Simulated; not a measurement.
# MoS2 (P6_3/mmc): pressure against volume, fitted and tested on a withheld row

The database entry behind the starting cell differs from later determinations by our own check (about 0.3 % long), so it need not match the best structure at ambient conditions.

System: MoS2 (P6_3/mmc), 4 S and 2 Mo in the cell. From the study “Phonons of MoS2 (P6_3/mmc) against volume”.

Method: DFT PBEsol+D3(BJ), scalar-relativistic, plane waves, PAW; PAW set soft_1. Settings shared by all rows: cutoff 420 eV. The PAW files were made for PBE; the program adapts parts of them to the functional of the run, but their partial waves stay those of PBE, an approximation that was not tested in this session. Only the zone centre was solved, so an instability at another wavevector cannot show here.

Each row is one cell with its response, relaxed at fixed volume as far as symmetry leaves anything free; energies are extrapolated to zero smearing, and E0 is that at rest; the axis is the Cartesian z axis of the cell; shape and atoms are relaxed in each cell where symmetry leaves them free.

Computed values, one withheld:

```csv
volume (Å³/atom),pressure (GPa)
14.703,11.04
15.03,?
15.357,5.53
15.684,3.35
16.01,1.51
16.174,0.71
16.337,0.00
16.664,-1.22
16.991,-2.17
17.317,-2.86
```

Choose a law, fit it, and give the withheld pressure (volume = 15.03 Å³/atom).

**Law.** The bulk modulus is B = −dP/d ln V, and it changes with volume, so the pressure is fitted as a parabola in u = ln(V/16.174). In symbols, P = c0 + c1 u + c2 u², with pressure in GPa.

**Fit.** Least squares on 9 rows gives c0 = 0.71049, c1 = -75.4941 and c2 = 343.226.

```csv
volume (Å³/atom),u,computed,fit,computed − fit
14.703,-0.095353,11.04,11.030,0.010
15.357,-0.051834,5.53,5.546,-0.016
15.684,-0.030764,3.35,3.358,-0.008
16.01,-0.010191,1.51,1.516,-0.006
16.174,0,0.71,0.710,0.000
16.337,0.010027,0.00,-0.012,0.012
16.664,0.029846,-1.22,-1.237,0.017
16.991,0.049279,-2.17,-2.176,0.006
17.317,0.068284,-2.86,-2.844,-0.016
```

At V = 16.174, where u = 0, the slope gives B = −dP/d ln V = 75.5 GPa. The fit crosses zero pressure at u = 0.00985, V = 16.33 Å³/atom.

**Prediction.** At volume = 15.03 Å³/atom, u = -0.073357, so the law predicts 8.095 GPa. The computed value is 8.08 GPa, 0.015 below the prediction (0.2 % of it). The row lies between fitted rows, so this is an interpolation. The miss is 1.4 times the rms residual of the fit, 0.011.

Measured cost of this study's runs, whether or not they are used above (PBEsol+D3(BJ), MoS2, 6 atoms, cutoff 420 eV), all on 8 threads of Arm Neoverse V2, shared host:

| run | k-mesh | runs | wall time |
| --- | --- | --- | --- |
| cell relaxation | 12×12×4 | 1 | 9.1 s |
| cell relaxation | 15×15×4 | 11 | 4.2 to 11 s each |
| DFPT phonons and Raman tensors | 15×15×4 | 1 | 7 min |
| DFPT phonons | 15×15×4 | 9 | 38 s to 1.9 min each |

[Logs are printed without paths, hosts, clocks, repeated set-up lines and the standing remarks that a program may print on its own settings, such as how far it seeks lower states.]

[Hosts, paths, dates, database ids (printed as entryN), source tags and the programs' standing remarks are cut or masked in the printed files.]
